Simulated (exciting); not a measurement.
# Na2S: the S L₂,₃ edge from the Bethe–Salpeter equation, part 2 of 3

Wanted: the near-edge spectrum and the bound core excitons at the S L₂,₃ edge of Na2S.

exciting sodium; X-ray absorption, core-level Bethe-Salpeter equation, exchange and statically screened direct term, Tamm-Dancoff, all-electron LAPW+lo PBEsol.

So far. Step 3 (A richer basis for the empty states): Against the first ground state the total energy moves by -5 meV an atom and the gap by 0.00 eV.

The database entry behind the starting cell differs from later determinations by our own check (about 0.15 % long), so it need not match the best structure at ambient conditions.

**4. Screening, kernels and BSE for S atom 1**

The absorber has 8 Na at 2.83 Å (cubic, site symmetry m-3m).

The input, input.xml:

```
<input>
  <title>Na2S</title>
  <structure speciespath="." autormt="false" epslat="1.0e-5">
    <crystal>
      <basevect>0.0000000000 6.1860184678 6.1860184678</basevect>
      <basevect>6.1860184678 0.0000000000 6.1860184678</basevect>
      <basevect>6.1860184678 6.1860184678 0.0000000000</basevect>
    </crystal>
    <species speciesfile="S.xml" rmt="2.300">
      <atom coord="0.0000000000 0.0000000000 0.0000000000"/>
    </species>
    <species speciesfile="Na.xml" rmt="2.300">
      <atom coord="0.7500000000 0.7500000000 0.7500000000"/>
      <atom coord="0.2500000000 0.2500000000 0.2500000000"/>
    </species>
  </structure>
  <groundstate do="skip" xctype="GGA_PBE_SOL" ngridk="4 4 4" rgkmax="7" gmaxvr="14" nempty="8" swidth="0.001" maxscl="100" epsengy="1e-5"/>
  <xs xstype="BSE" ngridk="3 3 3" ngridq="3 3 3" vkloff="0.097 0.273 0.493" rgkmax="7" nempty="30" gqmax="3" lmaxapwwf="5" lmaxemat="3" broad="0.01654" tevout="true">
    <energywindow intv="5.053 6.716" points="452"/>
    <screening screentype="full" nempty="51"/>
    <BSE xas="true" xasspecies="1" xasatom="1" xasedge="L23" bsetype="singlet" nstlxas="1 26"/>
    <qpointset>
      <qpoint>0 0 0</qpoint>
    </qpointset>
    <plan>
      <doonly task="xsgeneigvec"/>
      <doonly task="writepmatxs"/>
      <doonly task="scrgeneigvec"/>
      <doonly task="scrwritepmat"/>
      <doonly task="screen"/>
      <doonly task="scrcoulint"/>
    </plan>
  </xs>
</input>
```

The input, input.xml for the exchange start (cutoff and plan only):

```
  gqmax="2.5"
  <plan>
    <doonly task="exccoulint"/>
  </plan>
```

The input, input.xml for the last start (plan only):

```
  <plan>
    <doonly task="bse"/>
  </plan>
```

Launch:

```
> OMP_NUM_THREADS=1 mpirun -n 2 exciting
> OMP_NUM_THREADS=1 mpirun -n 2 exciting
> OMP_NUM_THREADS=2 exciting
```

Numbers of over 12 decimals in the logs are rounded to 6 here.

The log of the run:

```text
| EXCITING SODIUM started for task xsgeneigvec ( 301)                          =
One-shot GS runs for BSE calculations
One-shot GS runs for k+qmt/2 grids
Info(xsgeneigvec): Generating eigenvectors for Q-point      1
Info(xsgeneigvec): Generation of eigenvectors finished
| EXCITING SODIUM started for task writepmatxs ( 320)                          =
Info(writepmatxs): Momentum matrix elements finished
| EXCITING SODIUM started for task scrgeneigvec ( 401)                         =
One-shot GS runs for BSE calculations
One-shot GS runs for k+qmt/2 grids
Info(xsgeneigvec): Generating eigenvectors for Q-point      1
Using screening GS parameters.
Info(xsgeneigvec): Generation of eigenvectors finished
| EXCITING SODIUM started for task scrwritepmat ( 420)                         =
Info(writepmatxs): Momentum matrix elements finished
Info(scrwritepmat): Momentum matrix elements for screening finished
| EXCITING SODIUM started for task screen ( 430)                               =
Info(screenlauncher): Calculating screening for unshifted q-grid.
Info(screenlauncher): Number of q points:       4
Info(screenlauncher): lowest (partially)  unoccupied state:     13
Info(screenlauncher): highest (partially) occupied state  :     12
Info(screenlauncher): number of occupied states considered:   12
Info(screenlauncher): number of unoccupied states considered:   52
Info(screenlauncher): Starting loop over q-points
Info(screenlauncher): Screening for unshifted q-grid finished
Info(screenlauncher): Screening finished
| EXCITING SODIUM started for task scrcoulint ( 440)                           =
Info(scrcoulintlauncher): Setting up screened Coulomb interaction matrix W.
Info(scrcoulintlauncher): Using momentum transfer vectors from list :   1 to  1
Info(scrcoulintlauncher): Calculating screened Coulomb interaction matrix W
Info(scrcoulintlauncher): Momentum transfer list index: iqmt=  1
Info(scrcoulintlauncher): Momentum transfer: vqmtl=   0.000   0.000   0.000
Info(scrcoulintlauncher): Calculating RR block of W
Info(scrcoulint): Inspecting occupations...
Info(setranges_modxs): Number of non-reduced k-points:       27
Info(setranges_modxs): Number of states considered:       43
Info(setranges_modxs): Number of (partially) occupied states:       10
Info(setranges_modxs): Highest (partially) occupied states:       12
Info(setranges_modxs): Number of (partially) unoccupied states:       31
Info(setranges_modxs): Lowest (partially) unoccupied states:       13
Info(scrcoulint): Selecting transitions...
Info(select_transitions): Inspecting transitions in the  band interval:
  lowest occupied state:   5
  highest occupied state:  10
  lowest unoccupied state:  13
  highest unoccupied state:  38
  Opening gap with a scissor of:      0.000/H      0.000/eV
Info(select_transitions): Number of participating transitions:    4212
Info(scrcoulint): Size of file SCCLI will be about     0.137076 GB
Info(scrcoulint): Using q-grid
Info(scrcoulint): Number of reduced q-points:      4
Info(scrcoulint): Number of non-reduced q-points:     27
Info(scrcoulint): Calculating W(G1,G2,qr) fourier coefficients
Info(scrcoulint): Calculating W matrix elements
Info(scrcoulintlauncher): Screened coulomb interaction finished for iqmt=   1
| EXCITING SODIUM started for task exccoulint ( 441)                           =
Info(exccoulintlauncher): Setting up exchange interaction matrix V.
Info(exccoulintlauncher): Using momentum transfer vectors from list :   1 to  1
Info(exccoulintlauncher):Calculating exchange interaction matrix V
Info(exccoulintlauncher): Momentum transfer list index: iqmt=  1
Info(exccoulintlauncher): Momentum transfer: vqmtl=   0.000   0.000   0.000
Info(exccoulintlauncher): Calculating RR block of V
Info(exccoulint): Inspecting occupations...
Info(setranges_modxs): Number of non-reduced k-points:       27
Info(setranges_modxs): Number of states considered:       43
Info(setranges_modxs): Number of (partially) occupied states:       10
Info(setranges_modxs): Highest (partially) occupied states:       12
Info(setranges_modxs): Number of (partially) unoccupied states:       31
Info(setranges_modxs): Lowest (partially) unoccupied states:       13
Info(exccoulint): Selecting transitions...
Info(select_transitions): Inspecting transitions in the  band interval:
  lowest occupied state:   5
  highest occupied state:  10
  lowest unoccupied state:  13
  highest unoccupied state:  38
  Opening gap with a scissor of:      0.000/H      0.000/eV
Info(select_transitions): Number of participating transitions:    4212
Info(exccoulint): Size of file EXCLI will be about     0.137076 GB
Info(exccoulint): Generating plane wave matrix elements for momentum transfer iqmt=   1
  Timing (in seconds)	   :     756.759
Info(exccoulint): Generating V matrix elements
Info(exccoulint): Zeroing Coulomb potential at G+qmt index:  1
Info(exccoulintlauncher): Exchange interaction finished for iqmt=   1
| EXCITING SODIUM started for task bse ( 445)                                  =
Info(bselauncher): Init time:    0.406681
Info(bselauncher): Setting up and diagonalizing BSE Hamiltonian.
Info(bselauncher): Using momentum transfer vectors from list :   1 to  1
Info(bselauncher): Distributing qmt-points over   1 processes.
Info(bselauncher): BSE type: singlet
Info(bselauncher): Momentum transfer list index: iqmt=  1
Info(bselauncher): Momentum transfer: vqmtl=   0.000   0.000   0.000
Info(bse): Inspecting occupations...
Info(setranges_modxs): Number of non-reduced k-points:       27
Info(setranges_modxs): Number of states considered:       43
Info(setranges_modxs): Number of (partially) occupied states:       10
Info(setranges_modxs): Highest (partially) occupied states:       12
Info(setranges_modxs): Number of (partially) unoccupied states:       31
Info(setranges_modxs): Lowest (partially) unoccupied states:       13
Info(select_transitions): Inspecting transitions in the  band interval:
  lowest occupied state:   5
  highest occupied state:  10
  lowest unoccupied state:  13
  highest unoccupied state:  38
  Opening gap with a scissor of:      0.000/H      0.000/eV
Info(select_transitions): Number of participating transitions:    4212
Info(bse): Selecting transitions...
Info(bse):bsegap (eV):   150.127153
Info(bse): Assembling BSE matrix
  RR/RA blocks of global BSE-Hamiltonian:
  Size of the Hamiltonian:    4212
  Number of k-points:      27
  Distributing matrix to   1 processes
  Local matrix shape   4212 x  4212
Info(bse): max local RAM needed for BSE matrices ~     0.264361 GB
Info(setup_bse_block): Setting up RR part of hamiltonian
Info(setup_bse_block): Singlet spin state
Info(bse): Diagonalizing RR Hamiltonian (TDA)
Info(bse): Invoking Lapack routine ZHEEVR
      4212 eigen solutions found in the interval:
         i1=       1 i2=    4212
Info(bse): Writing excition energies and oscillator strengths to text file.
Info(makespectrum_dist): Making spectrum using formula for coupling with time reversed AR basis.
Info(makespectrum_dist): Using formalism for vanishing momentum transfer.
Info(writederived): Writing quantities derived from the macroscopic dielectric function.
Info(bselauncher): Spectrum finished for iqmt=  1
Info(bselauncher): All done for BSE type singlet
```

It took 16 min on 2 MPI ranks of Arm Neoverse V2, shared host.

Wall time by task: xsgeneigvec 2.6 s, writepmatxs 3.9 s, scrgeneigvec 2.1 s, scrwritepmat 1.7 s, screen 23 s, scrcoulint 89 s, exccoulint 13 min, bse 54 s.

The S L₂,₃ spectrum of S atom 1 (energy from the Kohn–Sham onset, core level to the lowest empty state found on the meshes used, 149.50 eV; the ground-state mesh sets it, and the shifted mesh has its lowest transition 0.63 eV above it; Im ε scaled to the maximum of the singlet run; cut below the end of the band set):

```csv
E (eV),Im ε
-3.5,0.02
-3.0,0.03
-2.5,0.03
-2.0,0.04
-1.5,0.07
-1.0,0.13
-0.5,0.22
0.0,0.22
0.5,0.29
1.0,0.31
1.5,0.36
2.0,0.43
2.5,0.55
3.0,0.53
3.5,0.59
4.0,0.56
4.5,0.48
5.0,0.47
5.5,0.47
6.0,0.54
6.5,0.59
7.0,0.76
7.5,0.96
8.0,0.98
8.5,0.96
9.0,0.96
9.5,0.81
10.0,0.79
10.5,0.76
11.0,0.71
11.5,0.76
12.0,0.83
12.5,0.87
13.0,0.95
13.5,0.92
14.0,0.91
14.5,0.84
15.0,0.78
15.5,0.75
16.0,0.69
16.5,0.74
17.0,0.75
17.5,0.70
18.0,0.76
18.5,0.78
19.0,0.76
19.5,0.76
20.0,0.78
20.5,0.84
```

Maxima (height): 2.6 eV (0.56), 3.7 eV (0.61), 7.7 eV (1.00), 8.8 eV (0.99), 13.0 eV (0.95), 16.7 eV (0.77) and 18.5 eV (0.78); 1 lower ones aren't listed.

The Hamiltonian has 4212 rows. The lowest groups of eigenvalues and the brightest ones, on the scale above (the program counts from the shifted mesh's onset, 0.63 eV higher). Core spinors bring spin-forbidden partners, so dark means forbidden by spin or by symmetry, and the shifted mesh splits states that symmetry would keep together:

```csv
energy (eV),states within 10 meV,relative strength
-0.577,4,1.00
0.070,3,0.17
0.080,1,0.15
0.382,2,0.044
0.394,2,0.058
0.470,4,0.14
0.683,2,0.50
2.490,4,0.46
6.887,4,0.46
7.693,4,0.69
12.609,4,0.55
12.789,4,0.47
```

**5. Independent particles**

input.xml: that of step 4 with these lines changed.

```diff
@@ -20,3 +20,3 @@
     <screening screentype="full" nempty="51"/>
-    <BSE xas="true" xasspecies="1" xasatom="1" xasedge="L23" bsetype="singlet" nstlxas="1 26"/>
+    <BSE xas="true" xasspecies="1" xasatom="1" xasedge="L23" bsetype="IP" nstlxas="1 26"/>
     <qpointset>
@@ -25,8 +25,3 @@
     <plan>
-      <doonly task="xsgeneigvec"/>
-      <doonly task="writepmatxs"/>
-      <doonly task="scrgeneigvec"/>
-      <doonly task="scrwritepmat"/>
-      <doonly task="screen"/>
-      <doonly task="scrcoulint"/>
+      <doonly task="bse"/>
     </plan>
```

Launch:

```
> OMP_NUM_THREADS=2 exciting
```

The log of the run:

```text
| EXCITING SODIUM started for task bse ( 445)                                  =
Info(bselauncher): Init time:    0.405678
Info(bselauncher): Setting up and diagonalizing BSE Hamiltonian.
Info(bselauncher): Using momentum transfer vectors from list :   1 to  1
Info(bselauncher): Distributing qmt-points over   1 processes.
Info(bselauncher): BSE type: IP
Info(bselauncher): Momentum transfer list index: iqmt=  1
Info(bselauncher): Momentum transfer: vqmtl=   0.000   0.000   0.000
Info(bse): Inspecting occupations...
Info(setranges_modxs): Number of non-reduced k-points:       27
[...]
highest unoccupied state:  38
  Opening gap with a scissor of:      0.000/H      0.000/eV
Info(select_transitions): Number of participating transitions:    4212
Info(bse): Selecting transitions...
Info(bse):bsegap (eV):   150.127153
Info(bse): IP requested, nothing much to do
Info(bse): Writing excition energies and oscillator strengths to text file.
Info(makespectrum_dist): Making spectrum using formula for coupling with time reversed AR basis.
Info(makespectrum_dist): Using formalism for vanishing momentum transfer.
Info(writederived): Writing quantities derived from the macroscopic dielectric function.
Info(bselauncher): Spectrum finished for iqmt=  1
Info(bselauncher): All done for BSE type IP
```

Elapsed: 1.5 s, on 2 threads.

Maxima (height): 5.1 eV (0.35), 9.9 eV (0.79), 15.3 eV (0.97), 17.7 eV (0.89) and 19.4 eV (0.91). The spectrum differs from the singlet run by 36 % r.m.s. Moving the earlier curve by +2.5 eV leaves 19 %. The highest maximum lies at 15.3 eV (0.97), against 7.7 eV (1.00).

**6. Exchange alone**

input.xml: that of step 5 with these lines changed.

```diff
@@ -20,3 +20,3 @@
     <screening screentype="full" nempty="51"/>
-    <BSE xas="true" xasspecies="1" xasatom="1" xasedge="L23" bsetype="IP" nstlxas="1 26"/>
+    <BSE xas="true" xasspecies="1" xasatom="1" xasedge="L23" bsetype="RPA" nstlxas="1 26"/>
     <qpointset>
```

Launch:

```
> OMP_NUM_THREADS=2 exciting
```

The log of the run:

```text
| EXCITING SODIUM started for task bse ( 445)                                  =
Info(bselauncher): Init time:    0.406948
Info(bselauncher): Setting up and diagonalizing BSE Hamiltonian.
Info(bselauncher): Using momentum transfer vectors from list :   1 to  1
Info(bselauncher): Distributing qmt-points over   1 processes.
Info(bselauncher): BSE type: RPA
Info(bselauncher): Momentum transfer list index: iqmt=  1
Info(bselauncher): Momentum transfer: vqmtl=   0.000   0.000   0.000
Info(bse): Inspecting occupations...
Info(setranges_modxs): Number of non-reduced k-points:       27
[...]
Info(setup_bse_block): Setting up RR part of hamiltonian
Info(setup_bse_block): Using RPA approximation
Info(bse): Diagonalizing RR Hamiltonian (TDA)
Info(bse): Invoking Lapack routine ZHEEVR
      4212 eigen solutions found in the interval:
         i1=       1 i2=    4212
Info(bse): Writing excition energies and oscillator strengths to text file.
Info(makespectrum_dist): Making spectrum using formula for coupling with time reversed AR basis.
Info(makespectrum_dist): Using formalism for vanishing momentum transfer.
Info(writederived): Writing quantities derived from the macroscopic dielectric function.
Info(bselauncher): Spectrum finished for iqmt=  1
Info(bselauncher): All done for BSE type RPA
```

The job ended after 56 s (2 threads).

Maxima (height): 9.9 eV (0.74), 15.3 eV (0.94), 16.5 eV (0.87), 17.8 eV (0.89) and 19.4 eV (0.91); 2 lower ones aren't listed. The spectrum differs from the independent-particle run by 4 % r.m.s.

**7. Direct term alone**

input.xml: that of step 6 with these lines changed.

```diff
@@ -20,3 +20,3 @@
     <screening screentype="full" nempty="51"/>
-    <BSE xas="true" xasspecies="1" xasatom="1" xasedge="L23" bsetype="RPA" nstlxas="1 26"/>
+    <BSE xas="true" xasspecies="1" xasatom="1" xasedge="L23" bsetype="triplet" nstlxas="1 26"/>
     <qpointset>
```

Launch:

```
> OMP_NUM_THREADS=2 exciting
```

The log of the run:

```text
| EXCITING SODIUM started for task bse ( 445)                                  =
Info(bselauncher): Init time:    0.406437
Info(bselauncher): Setting up and diagonalizing BSE Hamiltonian.
Info(bselauncher): Using momentum transfer vectors from list :   1 to  1
Info(bselauncher): Distributing qmt-points over   1 processes.
Info(bselauncher): BSE type: triplet
Info(bselauncher): Momentum transfer list index: iqmt=  1
Info(bselauncher): Momentum transfer: vqmtl=   0.000   0.000   0.000
Info(bse): Inspecting occupations...
[...]
Info(setup_bse_block): Setting up RR part of hamiltonian
Info(setup_bse_block): Triplet spin state
Info(bse): Diagonalizing RR Hamiltonian (TDA)
Info(bse): Invoking Lapack routine ZHEEVR
      4212 eigen solutions found in the interval:
         i1=       1 i2=    4212
Info(bse): Writing excition energies and oscillator strengths to text file.
Info(makespectrum_dist): Making spectrum using formula for coupling with time reversed AR basis.
Info(makespectrum_dist): Using formalism for vanishing momentum transfer.
Info(writederived): Writing quantities derived from the macroscopic dielectric function.
Info(bselauncher): Spectrum finished for iqmt=  1
Info(bselauncher): All done for BSE type triplet
```

Run time: 56 s. Hardware: 2 threads.

Maxima (height): 7.7 eV (1.06), 8.7 eV (1.02), 12.9 eV (0.95), 16.7 eV (0.75) and 18.5 eV (0.76); 3 lower ones aren't listed. Against the singlet run the r.m.s. difference is 4 %. The highest maximum lies at 7.7 eV (1.06), against 7.7 eV (1.00).

**8. Another input**

In this try the input is made faulty on purpose, to show what that does.

input.xml: that of step 7 with these lines changed.

```diff
@@ -17,6 +17,6 @@
   <groundstate do="skip" xctype="GGA_PBE_SOL" ngridk="4 4 4" rgkmax="7" gmaxvr="14" nempty="8" swidth="0.001" maxscl="100" epsengy="1e-5"/>
-  <xs xstype="BSE" ngridk="3 3 3" ngridq="3 3 3" vkloff="0.097 0.273 0.493" rgkmax="7" nempty="30" gqmax="3" lmaxapwwf="5" lmaxemat="3" broad="0.01654" tevout="true">
+  <xs xstype="BSE" ngridk="3 3 3" ngridq="3 3 3" vkloff="0.097 0.273 0.493" rgkmax="7" nempty="30" gqmax="0.6" lmaxapwwf="5" lmaxemat="3" broad="0.01654" tevout="true">
     <energywindow intv="5.053 6.716" points="452"/>
     <screening screentype="full" nempty="51"/>
-    <BSE xas="true" xasspecies="1" xasatom="1" xasedge="L23" bsetype="triplet" nstlxas="1 26"/>
+    <BSE xas="true" xasspecies="1" xasatom="1" xasedge="L23" bsetype="singlet" nstlxas="1 26"/>
     <qpointset>
@@ -25,3 +25,6 @@
     <plan>
-      <doonly task="bse"/>
+      <doonly task="xsgeneigvec"/>
+      <doonly task="screen"/>
+      <doonly task="scrcoulint"/>
+      <doonly task="exccoulint"/>
     </plan>
```

The input, input.xml for the last start (plan only):

```
  <plan>
    <doonly task="bse"/>
  </plan>
```

Launch:

```
> OMP_NUM_THREADS=1 mpirun -n 2 exciting
> OMP_NUM_THREADS=2 exciting
```

The log of the run:

```text
| EXCITING SODIUM started for task xsgeneigvec ( 301)                          =
One-shot GS runs for BSE calculations
One-shot GS runs for k+qmt/2 grids
Info(xsgeneigvec): Generating eigenvectors for Q-point      1
Info(xsgeneigvec): Generation of eigenvectors finished
| EXCITING SODIUM started for task screen ( 430)                               =
Info(screenlauncher): Calculating screening for unshifted q-grid.
Info(screenlauncher): Number of q points:       4
Info(screenlauncher): lowest (partially)  unoccupied state:     13
[...]
Info(setup_bse_block): Setting up RR part of hamiltonian
Info(setup_bse_block): Singlet spin state
Info(bse): Diagonalizing RR Hamiltonian (TDA)
Info(bse): Invoking Lapack routine ZHEEVR
      4212 eigen solutions found in the interval:
         i1=       1 i2=    4212
Info(bse): Writing excition energies and oscillator strengths to text file.
Info(makespectrum_dist): Making spectrum using formula for coupling with time reversed AR basis.
Info(makespectrum_dist): Using formalism for vanishing momentum transfer.
Info(writederived): Writing quantities derived from the macroscopic dielectric function.
Info(bselauncher): Spectrum finished for iqmt=  1
Info(bselauncher): All done for BSE type singlet
```

It took 88 s on 2 MPI ranks.

The input has a fault: the cutoff of the kernels is far too low. The spectrum differs from the singlet run by 6 % r.m.s. The highest maximum lies at 8.9 eV (0.95), against 7.7 eV (1.00). The first bright state moves from -0.58 to -0.36 eV. The kernels miss the short-range part of the Coulomb interaction, its components above their cutoff.

```csv
E (eV),first run,this run
-3.0,0.03,0.02
-2.0,0.04,0.04
-1.0,0.13,0.09
0.0,0.22,0.21
1.0,0.31,0.33
2.0,0.43,0.47
3.0,0.53,0.51
4.0,0.56,0.52
5.0,0.47,0.43
6.0,0.54,0.50
7.0,0.76,0.69
8.0,0.98,0.94
9.0,0.96,0.94
10.0,0.79,0.73
11.0,0.71,0.67
12.0,0.83,0.77
13.0,0.95,0.88
14.0,0.91,0.86
15.0,0.78,0.79
16.0,0.69,0.71
17.0,0.75,0.76
18.0,0.76,0.74
19.0,0.76,0.80
20.0,0.78,0.80
```

[end of part 2 of 3]

[Banner, clock and machine lines of the logs are left out without a mark of their own.]

[Logs are printed without paths, hosts, clocks, repeated set-up lines and the standing remarks that a program may print on its own settings, such as how far it seeks lower states.]

[Hosts, paths, dates, database ids (printed as entryN), source tags and the programs' standing remarks are cut or masked in the printed files.]
